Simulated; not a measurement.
**The substitutional impurity Fe_B in BP (F-43m) at charge +1**

Aim: the structure, spin and electronic states of Fe_B in BP (F-43m) with charge +1. The model is a cell of 54 host atoms with 1 B taken out and 1 Fe put in.

Program: an electronic-structure code. Level of theory: plane-wave PAW DFT, r2SCAN; relaxation and single points of a defect supercell at fixed charge in a uniform background. Results are calculated unless marked as measured.

### 1. Starting point

The cell holds 54 atoms: 26 B, 27 P and 1 Fe. Its edges and angles: a = 9.623 Å, b = 9.623 Å, c = 9.623 Å, α = 60.0°, β = 60.0°, γ = 60.0°. It derives from BP (space group F-43m). Nearest the centre at fractional (0.667, 0.333, 0.667): Fe47 at 0.00 Å, P22 at 1.96 Å, P40 at 1.96 Å, P24 at 1.96 Å, P28 at 1.96 Å, B41 at 3.21 Å, B35 at 3.21 Å, B29 at 3.21 Å. The cell carries charge +1.

Screening for the image-charge correction: ε∞ = 9.31, ε0 = 9.42, computed on the host (DFPT, PBEsol, on the r2SCAN cell), and a cell off the functional's own equilibrium shifts the ionic part.

The cell's shortest repeat is 9.6 Å.

The run is spin-polarised, with the moment locked to 4 μB.

### 2. Geometry, r2SCAN

Random displacements of about 0.05 Å break the site symmetry at the start, so that the relaxation can reach a distorted minimum if there is one. Forces are taken on a 2×2×2 shifted mesh. The cell holds 1 electron fewer than the neutral one, with a uniform background that keeps it neutral on the whole. The moment is locked at 4 μB to get this spin state; other moments, where tried, are runs of their own.

The input, qp1_M4.relax/input.yaml:

```yaml
crystal:
  lattice:
    - [0.0, 6.80455623, 6.80455623]
    - [6.80455623, 0.0, 6.80455623]
    - [6.80455623, 6.80455623, 0.0]
  atoms:
    - { symbol: B, position: [0.0, 0.0, 0.0] }
    - { symbol: P, position: [0.25, 0.25, 0.25] }
    - { symbol: B, position: [0.0, 0.0, 0.33333333] }
    - { symbol: P, position: [0.25, 0.25, 0.58333333] }
    - { symbol: B, position: [0.0, 0.0, 0.66666667] }
    - { symbol: P, position: [0.25, 0.25, 0.91666667] }
    - { symbol: B, position: [0.0, 0.33333333, 0.0] }
    - { symbol: P, position: [0.25, 0.58333333, 0.25] }
    - { symbol: B, position: [0.0, 0.33333333, 0.33333333] }
    - { symbol: P, position: [0.25, 0.58333333, 0.58333333] }
    - { symbol: B, position: [0.0, 0.33333333, 0.66666667] }
    - { symbol: P, position: [0.25, 0.58333333, 0.91666667] }
    - { symbol: B, position: [0.0, 0.66666667, 0.0] }
    - { symbol: P, position: [0.25, 0.91666667, 0.25] }
    - { symbol: B, position: [0.0, 0.66666667, 0.33333333] }
    - { symbol: P, position: [0.25, 0.91666667, 0.58333333] }
    - { symbol: B, position: [0.0, 0.66666667, 0.66666667] }
    - { symbol: P, position: [0.25, 0.91666667, 0.91666667] }
    - { symbol: B, position: [0.33333333, 0.0, 0.0] }
    - { symbol: P, position: [0.58333333, 0.25, 0.25] }
    - { symbol: B, position: [0.33333333, 0.0, 0.33333333] }
    - { symbol: P, position: [0.58333333, 0.25, 0.58333333] }
    - { symbol: B, position: [0.33333333, 0.0, 0.66666667] }
    - { symbol: P, position: [0.58333333, 0.25, 0.91666667] }
    - { symbol: B, position: [0.33333333, 0.33333333, 0.0] }
    - { symbol: P, position: [0.58333333, 0.58333333, 0.25] }
    - { symbol: B, position: [0.33333333, 0.33333333, 0.33333333] }
    - { symbol: P, position: [0.58333333, 0.58333333, 0.58333333] }
    - { symbol: B, position: [0.33333333, 0.33333333, 0.66666667] }
    - { symbol: P, position: [0.58333333, 0.58333333, 0.91666667] }
    - { symbol: B, position: [0.33333333, 0.66666667, 0.0] }
    - { symbol: P, position: [0.58333333, 0.91666667, 0.25] }
    - { symbol: B, position: [0.33333333, 0.66666667, 0.33333333] }
    - { symbol: P, position: [0.58333333, 0.91666667, 0.58333333] }
    - { symbol: B, position: [0.33333333, 0.66666667, 0.66666667] }
    - { symbol: P, position: [0.58333333, 0.91666667, 0.91666667] }
    - { symbol: B, position: [0.66666667, 0.0, 0.0] }
    - { symbol: P, position: [0.91666667, 0.25, 0.25] }
    - { symbol: B, position: [0.66666667, 0.0, 0.33333333] }
    - { symbol: P, position: [0.91666667, 0.25, 0.58333333] }
    - { symbol: B, position: [0.66666667, 0.0, 0.66666667] }
    - { symbol: P, position: [0.91666667, 0.25, 0.91666667] }
    - { symbol: B, position: [0.66666667, 0.33333333, 0.0] }
    - { symbol: P, position: [0.91666667, 0.58333333, 0.25] }
    - { symbol: B, position: [0.66666667, 0.33333333, 0.33333333] }
    - { symbol: P, position: [0.91666667, 0.58333333, 0.58333333] }
    - { symbol: Fe, position: [0.66666667, 0.33333333, 0.66666667], spin: 4.0 }
    - { symbol: P, position: [0.91666667, 0.58333333, 0.91666667] }
    - { symbol: B, position: [0.66666667, 0.66666667, 0.0] }
    - { symbol: P, position: [0.91666667, 0.91666667, 0.25] }
    - { symbol: B, position: [0.66666667, 0.66666667, 0.33333333] }
    - { symbol: P, position: [0.91666667, 0.91666667, 0.58333333] }
    - { symbol: B, position: [0.66666667, 0.66666667, 0.66666667] }
    - { symbol: P, position: [0.91666667, 0.91666667, 0.91666667] }
  host:
    repeats: [3, 3, 3]
    atoms:
      - { symbol: B, position: [0.0, 0.0, 0.0] }
      - { symbol: P, position: [0.75, 0.75, 0.75] }
total_charge: 1
basis:
  ecutwfc: 500
  xc_grid: 2
hamiltonian:
  xc: r2scan
  pseudopotentials: { kind: paw, paw: { folder: soft_1 } }
kpoints:
  mp_grid: { grid: [2, 2, 2], shift: [0.5, 0.5, 0.5] }
magnetization:
  spin_polarized: true
  initial_magnetization: 4
  spin_locking: { lock_magnetization: hard }
scf:
  occupations: { method: fixed }
  max_iter: 100
output:
  forces: true
  charged_corrections:
    epsilon: 9.31
    static_epsilon: 9.42
    defect_position: [0.666667, 0.333333, 0.666667]
relax:
  f_tol: 0.02
  max_steps: 80
  random_displacement: { amplitude: 0.05, seed: 8534 }
checkpoint:
  write: "../qp1_M4.relax.run"
  compress: false
  write_wavefunctions: true
  write_every: 100000
```

On the command line:

```console
dft run input.yaml --threads 4 --pin off --max-ram 7536MiB --backend cpu --events-out ev --progress --plain --runs-dir out
```

Numbers of over 12 decimals in the logs are rounded to 6 here.

What it wrote:

```text
[... repeated set-up lines and file paths are left out, and long positions are rounded to six places ...]
Warning: This run holds its total moment fixed (magnetization.spin_locking.lock_magnetization: hard) and mixes its density by anderson or broyden (scf.mixing.algorithm, typed or taken by auto). [...]
Engine: dft, aarch64-unknown-linux-gnu
Pseudopotentials: kind: paw
Pseudopotential: B, paw, valence charge 3, recommended cutoff 500 eV (meta_gga), soft_1/B.paw
Pseudopotential: P, paw, valence charge 5, recommended cutoff 500 eV (meta_gga), soft_1/P.paw
Pseudopotential: Fe, paw, valence charge 16, recommended cutoff 500 eV (meta_gga), soft_1/Fe.paw
Functional definition: r2SCAN
  parameter k0 = 0.174
  parameter k1 = 0.065
  parameter a1 = 4.9479
  exchange = r2scan_x(k0 = k0, k1 = k1, a1 = a1)
  correlation = r2scan_c
Crystal: 54 atoms, lattice volume = 630.129 Å³
Basis set: ecut = 500 eV, 16049 PW (Γ), exchange–correlation on 144×144×144 points (8 copies of the dense FFT grid, shifted against one another)
Bands: 170, of which v1, the nominal top of the filled ones, is band 114 counted from 1 (113 counted from 0)
Symmetry: 1 space group operations
k-points: 4 of 8 (time reversal used)
Non-local potential: B, projectors of the file, l = 0: 2, l = 1: 2, l = 2: 1
Non-local potential: P, projectors of the file, l = 0: 2, l = 1: 2, l = 2: 1
Non-local potential: Fe, projectors of the file, l = 0: 3, l = 1: 2, l = 2: 3, l = 3: 1
PAW form: soft (Blöchl's): semilocal exchange-correlation on the pseudo side does not see the compensation charge
PAW frozen core: B, regenerated for the run's functional (the file was generated under x = pbe(κ = 0.804, μ = 0.219515), c = pbe(β = 0.066725))
PAW frozen core: P, regenerated for the run's functional (the file was generated under x = pbe(κ = 0.804, μ = 0.219515), c = pbe(β = 0.066725))
PAW frozen core: Fe, regenerated for the run's functional (the file was generated under x = pbe(κ = 0.804, μ = 0.219515), c = pbe(β = 0.066725))
PAW one-centre angular grid: B, 302 points (default); XC on 223 of its mesh's 2233 points in the sphere
PAW one-centre angular grid: P, 302 points (default); XC on 160 Gauss nodes
PAW one-centre angular grid: Fe, 590 points (default); XC on 160 Gauss nodes
Initial density: superposition of atomic densities (chi_scale 0.1, normalization cell)
Starting moments: Σ|m| = 4 μB on 1 of 54 sites
Initial wavefunctions: pseudopotential atomic-orbital guess
Functional: x = r2scan, c = r2scan; τ floored in thin density (d = 2e-4 eV/Å³)
SCF iter   1: F=—  HF=-29092.239387 eV  |F-HF|=—  |Δ(HF+E_count)|=         —  Δρ=7.57e-2 (↑4.31e-2 ↓7.57e-2)  dr2=7.68e1  dr2_τ=1.56e0  dr2_m=8.01e0  M=4.000 μB ∫|m|=4.019 μB  β_m=1.20  ethr=3.10e-3  ⟨swp⟩=5.8  Hψ=5118  notcnv=0  defer=407
preconditioner: auto → Resta (q_TF=auto, 2.303 Å⁻¹)  ε∞=4.7  [insulator: Δε(μ)=0.055 eV  Ē_g=11.418 eV  n_scr=136 (ndim 8)  ℏωp=21.9 eV  f_vac=0.000  ε∞_Penn≈4.7]
spin=Collinear: Resta preconditioning applied to the charge; magnetization (m = ρ↑ − ρ↓) channel mixes plain (no charge-response kernel on spin).
SCF iter   2: F=—  HF=-29086.192776 eV  |F-HF|=—  |Δ(HF+E_count)|=    6.05e0  Δρ=6.47e-2 (↑3.26e-2 ↓6.47e-2)  dr2=5.52e1  dr2_τ=2.76e-1  dr2_m=3.08e0  M=4.000 μB ∫|m|=4.296 μB  β_m=1.20  ethr=3.10e-3  ⟨swp⟩=4.9  Hψ=2508  notcnv=0  defer=423  κ⁻¹=1.0e0(r=1)
SCF iter   3: F=—  HF=-29084.193356 eV  |F-HF|=—  |Δ(HF+E_count)|=    2.00e0  Δρ=2.63e-2 (↑2.50e-2 ↓2.63e-2)  dr2=1.83e1  dr2_τ=3.65e-2  dr2_m=4.80e-2  M=4.000 μB ∫|m|=4.126 μB  β_m=1.20  ethr=3.10e-3  ⟨swp⟩=3.8  Hψ=2421  notcnv=0  defer=416  κ⁻¹=2.4e-2(r=2)
SCF iter   4: F=—  HF=-29082.362741 eV  |F-HF|=—  |Δ(HF+E_count)|=    1.83e0  Δρ=1.24e-2 (↑1.24e-2 ↓1.24e-2)  dr2=3.86e0  dr2_τ=1.85e-2  dr2_m=3.10e-2  M=4.000 μB ∫|m|=4.253 μB  β_m=1.20  ethr=3.10e-3  ⟨swp⟩=2.8  Hψ=2244  notcnv=0  defer=427  κ⁻¹=1.0e-2(r=3)
SCF iter   5: F=—  HF=-29082.269690 eV  |F-HF|=—  |Δ(HF+E_count)|=   9.31e-2  Δρ=7.74e-3 (↑5.20e-3 ↓7.74e-3)  dr2=8.31e-1  dr2_τ=3.76e-3  dr2_m=8.26e-2  M=4.000 μB ∫|m|=4.112 μB  β_m=1.20  ethr=1.69e-3  ⟨swp⟩=2.9  Hψ=1563  notcnv=0  defer=430  κ⁻¹=9.1e-4(r=4)
SCF iter   6: F=—  HF=-29082.210649 eV  |F-HF|=—  |Δ(HF+E_count)|=   5.90e-2  Δρ=9.18e-3 (↑2.30e-3 ↓9.18e-3)  dr2=6.20e-1  dr2_τ=3.80e-3  dr2_m=1.45e-1  M=4.000 μB ∫|m|=4.096 μB  β_m=1.20  ethr=3.64e-4  ⟨swp⟩=3.0  Hψ=1967  notcnv=0  defer=431  κ⁻¹=3.3e-4(r=5)
SCF iter   7: F=—  HF=-29082.286541 eV  |F-HF|=—  |Δ(HF+E_count)|=   7.59e-2  Δρ=1.52e-3 (↑9.71e-4 ↓1.52e-3)  dr2=3.59e-2  dr2_τ=3.00e-4  dr2_m=1.77e-3  M=4.000 μB ∫|m|=4.075 μB  β_m=1.20  ethr=2.72e-4  ⟨swp⟩=2.4  Hψ=2116  notcnv=0  defer=432  κ⁻¹=1.3e-4(r=6)
SCF iter   8: F=—  HF=-29082.293315 eV  |F-HF|=—  |Δ(HF+E_count)|=   6.77e-3  Δρ=6.48e-4 (↑5.86e-4 ↓6.48e-4)  dr2=4.41e-3  dr2_τ=1.18e-4  dr2_m=3.58e-4  M=4.000 μB ∫|m|=4.084 μB  β_m=1.20  ethr=1.57e-5  ⟨swp⟩=2.6  Hψ=1669  notcnv=0  defer=432  κ⁻¹=6.7e-6(r=7)
SCF iter   9: F=—  HF=-29082.295470 eV  |F-HF|=—  |Δ(HF+E_count)|=   2.15e-3  Δρ=3.61e-4 (↑2.89e-4 ↓3.61e-4)  dr2=1.14e-3  dr2_τ=2.70e-5  dr2_m=4.01e-5  M=4.000 μB ∫|m|=4.087 μB  β_m=1.20  ethr=1.93e-6  ⟨swp⟩=2.5  Hψ=2100  notcnv=0  defer=432  κ⁻¹=1.7e-6(r=8)
SCF iter  10: F=—  HF=-29082.296488 eV  |F-HF|=—  |Δ(HF+E_count)|=   1.02e-3  Δρ=8.54e-4 (↑1.65e-4 ↓8.54e-4)  dr2=7.06e-3  dr2_τ=3.56e-5  dr2_m=9.39e-4  M=4.000 μB ∫|m|=4.087 μB  β_m=1.20  ethr=4.99e-7  ⟨swp⟩=2.1  Hψ=1895  notcnv=0  defer=432  κ⁻¹=1.1e-6(r=8)
SCF iter  11: F=—  HF=-29082.296649 eV  |F-HF|=—  |Δ(HF+E_count)|=   1.61e-4  Δρ=6.10e-4 (↑1.69e-4 ↓6.10e-4)  dr2=3.24e-3  dr2_τ=1.57e-5  dr2_m=4.39e-4  M=4.000 μB ∫|m|=4.085 μB  β_m=1.20  ethr=4.99e-7  ⟨swp⟩=2.0  Hψ=1889  notcnv=0  defer=432  κ⁻¹=1.3e-6(r=8)
SCF iter  12: F=—  HF=-29082.297176 eV  |F-HF|=—  |Δ(HF+E_count)|=   5.27e-4  Δρ=4.31e-4 (↑1.65e-4 ↓4.31e-4)  dr2=1.39e-3  dr2_τ=8.22e-6  dr2_m=1.40e-4  M=4.000 μB ∫|m|=4.086 μB  β_m=1.20  ethr=4.99e-7  ⟨swp⟩=2.2  Hψ=1894  notcnv=0  defer=432  κ⁻¹=9.8e-7(r=8)
SCF iter  13: F=—  HF=-29082.297101 eV  |F-HF|=—  |Δ(HF+E_count)|=   7.49e-5  Δρ=3.95e-4 (↑1.67e-4 ↓3.95e-4)  dr2=1.09e-3  dr2_τ=6.63e-6  dr2_m=9.96e-5  M=4.000 μB ∫|m|=4.086 μB  β_m=1.20  ethr=4.99e-7  ⟨swp⟩=1.0  Hψ=969  notcnv=0  defer=432  κ⁻¹=8.1e-3(r=7)
SCF iter  14: F=—  HF=-29082.299952 eV  |F-HF|=—  |Δ(HF+E_count)|=   2.85e-3  Δρ=8.88e-4 (↑3.09e-4 ↓8.88e-4)  dr2=7.31e-3  dr2_τ=3.62e-5  dr2_m=1.29e-3  M=4.000 μB ∫|m|=4.096 μB  β_m=1.20  ethr=4.77e-7  ⟨swp⟩=3.8  Hψ=2828  notcnv=0  defer=432
Mixer restart at iter 14: flushing history
[...]
relax step   4: F+E_penalty+E_count = -29085.70195151 eV  Δ(F+E_penalty+E_count) = -7.986e-3 eV  max|allowed force component| = 1.446e-1 eV/Å  Δτ_max = 0.0282 Å  (8 SCF iters, dr2 threshold 3.37e-6 eV, accepted)
relax step   5: F+E_penalty+E_count = -29085.70752039 eV  Δ(F+E_penalty+E_count) = -5.569e-3 eV  max|allowed force component| = 1.913e-2 eV/Å  Δτ_max = 0.0094 Å  (7 SCF iters, dr2 threshold 1.31e-6 eV, accepted)
iter 1 solved again at ethr=2.94e-10 eV; its pass at ethr=3.10e-3 eV (dr2=6.71e-7 eV) is discarded
SCF iter   1: F=—  HF=-29085.707520 eV  |F-HF|=—  |Δ(HF+E_count)|=         —  Δρ=6.07e-6 (↑5.64e-6 ↓6.07e-6)  dr2=6.71e-7  dr2_τ=5.12e-9  dr2_m=2.49e-8  M=4.000 μB ∫|m|=4.240 μB  β_m=1.20  ethr=2.94e-10  ⟨swp⟩=1.0  Hψ=3192  notcnv=0  defer=429
SCF iter   2: F=—  HF=-29085.707520 eV  |F-HF|=—  |Δ(HF+E_count)|=   2.04e-7  Δρ=4.18e-6 (↑4.18e-6 ↓4.15e-6)  dr2=4.05e-7  dr2_τ=2.02e-9  dr2_m=5.98e-9  M=4.000 μB ∫|m|=4.240 μB  β_m=1.20  ethr=2.94e-10  ⟨swp⟩=2.4  Hψ=1497  notcnv=0  defer=429  κ⁻¹=1.0e0(r=1)
SCF iter   3: F=—  HF=-29085.707521 eV  |F-HF|=—  |Δ(HF+E_count)|=   1.17e-7  Δρ=2.74e-6 (↑2.45e-6 ↓2.74e-6)  dr2=1.63e-7  dr2_τ=7.21e-10  dr2_m=1.15e-9  M=4.000 μB ∫|m|=4.240 μB  β_m=1.20  ethr=1.78e-10  ⟨swp⟩=2.0  Hψ=1566  notcnv=0  defer=429  κ⁻¹=4.9e-1(r=2)
SCF iter   4: F=-29085.707521 eV  HF=-29085.707521 eV  |F-HF|=1.08e-8  |Δ(HF+E_count)|=   4.84e-8  Δρ=1.60e-6 (↑1.09e-6 ↓1.60e-6)  dr2=3.71e-8  dr2_τ=3.08e-10  dr2_m=2.50e-9  M=4.000 μB ∫|m|=4.240 μB  ethr=4.39e-11  ⟨swp⟩=4.8  Hψ=3630  notcnv=0
SCF 6 converged in 4 iterations: F = -29085.707521 eV  dr2 = 3.71e-8
relax step   6: F+E_penalty+E_count = -29085.70752057 eV  Δ(F+E_penalty+E_count) = -1.747e-7 eV  max|allowed force component| = 1.944e-2 eV/Å  Δτ_max = 0.0000 Å  (4 SCF iters, accepted)
NSCF: frozen V_eff on 4 k-points
the band table was solved once a step of the walk had ended and its energy, with any forces and stress, was formed, with the checks that follow a solve (8247 applications of the Hamiltonian). They found nothing against the state; [...]
iter 1 solved again at ethr=1.63e-11 eV; its pass at ethr=3.10e-3 eV (dr2=3.73e-8 eV) is discarded
SCF iter   1: F=—  HF=-29085.707521 eV  |F-HF|=—  |Δ(HF+E_count)|=         —  Δρ=1.60e-6 (↑1.09e-6 ↓1.60e-6)  dr2=3.71e-8  dr2_τ=3.08e-10  dr2_m=2.49e-9  M=4.000 μB ∫|m|=4.240 μB  β_m=1.20  ethr=1.63e-11  ⟨swp⟩=1.0  Hψ=3792  notcnv=0
SCF iter   2: F=-29085.707521 eV  HF=-29085.707521 eV  |F-HF|=7.03e-9  |Δ(HF+E_count)|=   1.34e-8  Δρ=1.09e-6 (↑1.00e-6 ↓1.09e-6)  dr2=2.42e-8  dr2_τ=1.47e-10  dr2_m=8.51e-10  M=4.000 μB ∫|m|=4.240 μB  ethr=1.63e-11  ⟨swp⟩=3.5  Hψ=3224  notcnv=0
SCF 7 converged in 2 iterations: F = -29085.707521 eV  dr2 = 2.42e-8
NSCF: frozen V_eff on 4 k-points
the band table was solved once a step of the walk had ended and its energy, with any forces and stress, was formed, with the checks that follow a solve (5020 applications of the Hamiltonian). They found nothing against the state; [...]
SCF converged after 2 iterations
Stability not checked: this state was not tested for a lower state beside it, because the mixer in use, unlike msr1, does not test its closes by its own steps (another_mixer; see scf.mixing.algorithm and scf.lower_state_search)
Magnetization: 4.0000 μB (116.0000 up, 112.0000 down)
Absolute magnetization: 4.2442 μB (∫|ρ↑−ρ↓|, with the PAW one-centre terms)
Spin contamination: 0.1689 ħ² per cell (⟨S²⟩ above its minimum at these occupations)
Per-site moments (μB) at R_I (Å): [(2.6427352811002743e-5, 0.807960), (0.00141369, 0.809362), (-0.000515971, 0.808364), [... 51 left out ...]
Free energy (F): -29085.707521 eV
Harris-Foulkes:  -29085.707521 eV  (|F-HF|=7.03e-9)
Internal energy: -29085.707521 eV  (E = F + TS)
E sigma→0 (E₀):  -29085.707521 eV
Fermi energy:    9.942227 (↑ 10.104440, ↓ 9.016062) eV
--- Per-component energies (eV) ---
  E_band       = 150.962349
  E_kinetic    = 3536.215107
  E_local      = -5541.053156  (includes V_loc(G=0)·N_el)
  E_nonlocal   = 1336.622440
  E_hartree    = 2174.689000
  E_xc         = -2807.862023
  E_vxc        = -3048.870786  (∫ρ·V_xc dr)
  E_paw        = -18748.314124  (= ΣΔE_a)
  E_vpaw       = -623.626289  (= ΣTr[D̂ρ^β])
  E_aug_tail   = -0.001136  (compensation charges beyond the density's cutoff)
  E_vtau       = 142.304054  (kinetic-family band-sum trace: ∫τ·v_τ [+ j·A + Jᵃ·Aᵃ] dr)
  E_ewald      = -9032.781917
  E_core_change = -3.221712  (= ΣΔE_core)
  E_smearing   = -0.000000  (= −TS)
  E_closure    = -0.000000  (closes the sum)
  E_deformation_potential = 16.545147  (in the stress; not in F)
  Σ components = -29085.707521   (vs F -29085.707521, Δ=0.00e0)
--- Forces (eV/Å), atoms counted from 1 ---
  atom   1  B     -0.00285117     0.00093730    -0.00029740
  atom   2  P     -0.00145789     0.00435489     0.00341360
  [... 19 atoms left out ...]
  atom  22  P     -0.00111862    -0.00933138     0.00185417
  [... 1 atom left out ...]
  atom  24  P     -0.00077701     0.00740510     0.01328443
  atom  25  B      0.00646248    -0.00413801    -0.00703621
  [... 2 atoms left out ...]
  atom  28  P      0.00661074     0.00455022     0.00193358
  atom  29  B      0.00378802     0.00432258     0.00086299
  [... 5 atoms left out ...]
  atom  35  B     -0.00066702     0.00020060     0.00252609
  [... 4 atoms left out ...]
  atom  40  P      0.01479923     0.00778606     0.00425492
  atom  41  B      0.00156286     0.01367606     0.00085953
  [... 3 atoms left out ...]
  atom  45  B      0.00445050     0.00428867    -0.00073453
  [... 1 atom left out ...]
  atom  47  Fe    -0.01935156    -0.00477126    -0.01646390
  [... 7 atoms left out ...]
  max |Σ_I F_I| component: 2.16e-3 eV/Å
--- Charged-cell corrections in eV (Makov–Payne, q = +1.000 e, ε = 9.420) ---
  F (periodic)     = -29085.707521  (uncorrected; the corrections below are reported, never added to it)
  E_corr1          = +0.257494  (monopole, q²α_M/2εL)
  F Makov-Payne    = -29085.450026  (F + E_corr1; no measured alignment; for a localised charge, not one spread in a band: unchecked)
  no potential alignment in this run, which stands beside a crystal: run the host's input off dft write-host-input, and read the two finished runs by dft place-levels (neither reads a slab, a wire or a sheet, whose cell leaves a vacuum)
--- Band table (eV; the first three rows and the last of 8) ---
  k-point 0 ↑: bands = ["-83.7906", "-48.5473", "-48.5142", "-48.4494", [... 162 left out ...] "15.7712", "15.8015", "16.0641", "16.0680"]
  k-point 1 ↑: bands = ["-83.7906", "-48.5473", "-48.5142", "-48.4494", [... 162 left out ...] "15.8743", "15.8792", "16.0693", "16.0800"]
  [... further k-points left out ...]
--- Relaxed structure (6 steps of the walk, 6 accepted, 0 SCFs on fresh bases) ---
  F+E_penalty+E_count = -29085.70752057 eV   max|allowed force component| = 1.944e-2 eV/Å
  atoms:
    - { symbol: B, position: [-0.000127, -0.000613, 0.000323] }
    - { symbol: P, position: [0.250022, 0.248997, 0.250553] }
    [... 19 atoms left out ...]
    - { symbol: P, position: [0.573071, 0.239486, 0.573708] }
    [... 1 atom left out ...]
    - { symbol: P, position: [0.576103, 0.241599, 0.941808] }
    - { symbol: B, position: [0.330019, 0.334299, 0.000197] }
    [... 2 atoms left out ...]
    - { symbol: P, position: [0.574171, 0.609980, 0.575815] }
    - { symbol: B, position: [0.328000, 0.333586, 0.667096] }
    [... 5 atoms left out ...]
    - { symbol: B, position: [0.328633, 0.668361, 0.667655] }
    [... 4 atoms left out ...]
    - { symbol: P, position: [0.942137, 0.240656, 0.576820] }
    - { symbol: B, position: [0.666785, -0.005187, 0.667102] }
    [... 3 atoms left out ...]
    - { symbol: B, position: [0.666800, 0.333586, 0.328297] }
    [... 1 atom left out ...]
    - { symbol: Fe, position: [0.664673, 0.333266, 0.663635] }
    [... 7 atoms left out ...]
```

Run time: 13 min. Hardware: 4 threads of Arm Neoverse N1, shared host; peak memory 3.7 GiB; 50 min of CPU time.

Relaxation path:

| step | energy less that of the first step (eV) | largest force component (eV/Å) |
| --- | --- | --- |
| 1 | 0.0000 | 4.4617 |
| 2 | -2.8928 | 1.7111 |
| 3 | -3.3919 | 0.2321 |
| 4 | -3.3999 | 0.1446 |
| 5 | -3.4054 | 0.0191 |
| 6 | -3.4054 | 0.0194 |

The atoms that moved most (Å, from the sites as typed, ahead of the random displacement, the mean shift of all atoms taken out):

| atom | dx | dy | dz | length |
| --- | --- | --- | --- | --- |
| P22 | -0.134 | -0.132 | -0.135 | 0.231 |
| P28 | 0.133 | -0.110 | 0.125 | 0.213 |
| P40 | -0.105 | 0.133 | 0.116 | 0.205 |
| P24 | 0.117 | 0.126 | -0.100 | 0.199 |
| B45 | -0.029 | -0.030 | 0.009 | 0.043 |
| B29 | 0.008 | -0.030 | -0.028 | 0.042 |
| B41 | -0.029 | 0.007 | -0.028 | 0.041 |
| B53 | 0.026 | 0.012 | 0.025 | 0.038 |

The largest force component ends at 0.0194 eV/Å, within the tolerance of 0.02 eV/Å. The energy fell by 3.41 eV, counted from the randomly displaced start.

Neighbours of Fe47 at the end:

| atom | distance (Å) |
| --- | --- |
| P22 | 2.163 |
| P28 | 2.175 |
| P40 | 2.181 |
| P24 | 2.186 |
| B45 | 3.215 |
| B51 | 3.217 |
| B9 | 3.219 |
| B29 | 3.222 |
| B35 | 3.229 |
| B25 | 3.230 |
| B41 | 3.230 |
| B37 | 3.244 |
| B5 | 3.244 |
| B53 | 3.262 |
| B11 | 3.267 |
| B43 | 3.272 |

(Part 1 of 2 ends here.)

[Logs are printed without paths, hosts, clocks, repeated set-up lines and the standing remarks that a program may print on its own settings, such as how far it seeks lower states.]

[Hosts, paths, dates, database ids (printed as entryN), source tags and the programs' standing remarks are cut or masked in the printed files.]

[A defect's name tells the site on which it was built; relaxed atoms can leave that site.]

[For some hosts the program warned that the k-mesh of the response run may be too coarse for force constants and the static dielectric constant; such warnings are not shown here.]
